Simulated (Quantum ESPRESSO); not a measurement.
Entries from a set of simulations; values are calculated unless marked as measured. Some values are withheld and marked by numbers in brackets.

### KTaO3 (Pm-3m): zone-centre phonons

The structure is cubic, space group Pm-3m (No. 221). Conventional cell: a = 3.939 Å, b = 3.939 Å, c = 3.939 Å, α = 90.00°, β = 90.00°, γ = 90.00°. Nearest to K lie 12 O at 2.78 Å. Ta has 6 O at 1.97 Å nearest. Nearest to O lie 2 Ta at 1.97 Å and 4 K at 2.78 Å. Farther neighbours and most contacts between anions are not listed.

```
CELL_PARAMETERS angstrom
3.93857 0.00000 0.00000
0.00000 3.93857 0.00000
0.00000 0.00000 3.93857
ATOMIC_POSITIONS crystal
K 0.50000 0.50000 0.50000
Ta 0.00000 0.00000 0.00000
O 0.50000 0.00000 0.00000
O 0.00000 0.50000 0.00000
O 0.00000 0.00000 0.50000
```

```yaml
method: DFT LDA, scalar-relativistic, plane waves, PseudoDojo norm-conserving pseudopotentials
program: Quantum ESPRESSO 7.5
settings_of_one_run: cutoff 84 Ry, 6×6×6 k-mesh, fixed occupations, response threshold 1.00e-18, field response on, q point (0, 0, 0)
notes: Left out of this account: PBE with PseudoDojo NC, since it is gradient-corrected and no frozen-mode check or second program bears its response out; PBEsol with PseudoDojo NC, since it is gradient-corrected and no frozen-mode check or second program bears its response out. What is said of the levels holds for those shown. These are harmonic frequencies at zero temperature: anharmonic shifts and linewidths and thermal expansion are left out. Spin-orbit coupling is left out, which can matter for the heavy elements here.
space_group_after_relaxation: Pm-3m
volume_per_atom: 12.2 Å³
gap_on_the_k_mesh: 2.17 eV
highest_optical_zone_centre_mode_no_lo_to_term: 555.5 cm⁻¹
lowest_optical_zone_centre_mode: 91.5 cm⁻¹
highest_mode_moved_by_the_lo_to_term: [1]
mean_high_frequency_dielectric_constant: 5.44
largest_born_charge_in_size_third_of_the_trace: 8.72 e
mean_static_dielectric_constant: 204.9
imaginary_optical_modes_at_the_zone_centre_no_q_mesh_in_this_session: none
```

Q: Give the missing entries.

[1] highest mode moved by the LO-TO term (KTaO3): 819.1 cm⁻¹. Along the directions run, the highest mode that the macroscopic field moves lies at 819 cm⁻¹.

Measured cost of this study's runs, whether or not they are used above (LDA, KTaO3, 5 atoms), on shared hosts:

| program | run | k-mesh | cutoff | hardware | runs | wall time |
| --- | --- | --- | --- | --- | --- | --- |
| Quantum ESPRESSO's pw.x | SCF | 4×4×4 | 84 Ry | 4 MPI ranks of AMD EPYC 9R45 (Zen 5) | 1 | 3.3 s |
| Quantum ESPRESSO's pw.x | cell relaxation | 6×6×6 | 101 Ry | 4 MPI ranks of AMD EPYC 9R45 (Zen 5) | 1 | 34 s |
| Quantum ESPRESSO's pw.x | SCF | 6×6×6 | 84 Ry | 4 MPI ranks of AMD EPYC 9R45 (Zen 5) | 1 | 8.8 s |
| Quantum ESPRESSO's ph.x | phonons by linear response | 6×6×6 | 84 Ry | 4 MPI ranks of AMD EPYC 9R45 (Zen 5) | 1 | 3.8 min |
| Quantum ESPRESSO's dynmat.x | zone-centre modes, IR and Raman | 6×6×6 | 84 Ry | 1 thread of AMD EPYC 9R45 (Zen 5) | 2 | 0.57 to 0.58 s each |

Each time is that of one step. Some steps read the files of earlier runs, which need not all be listed here.

[Host names and launcher messages were left out of these logs when they were recorded.]

[Logs are printed without paths, hosts, clocks, repeated set-up lines and the standing remarks that a program may print on its own settings, such as how far it seeks lower states.]

[Hosts, paths, dates, database ids (printed as entryN), source tags and the programs' standing remarks are cut or masked in the printed files.]
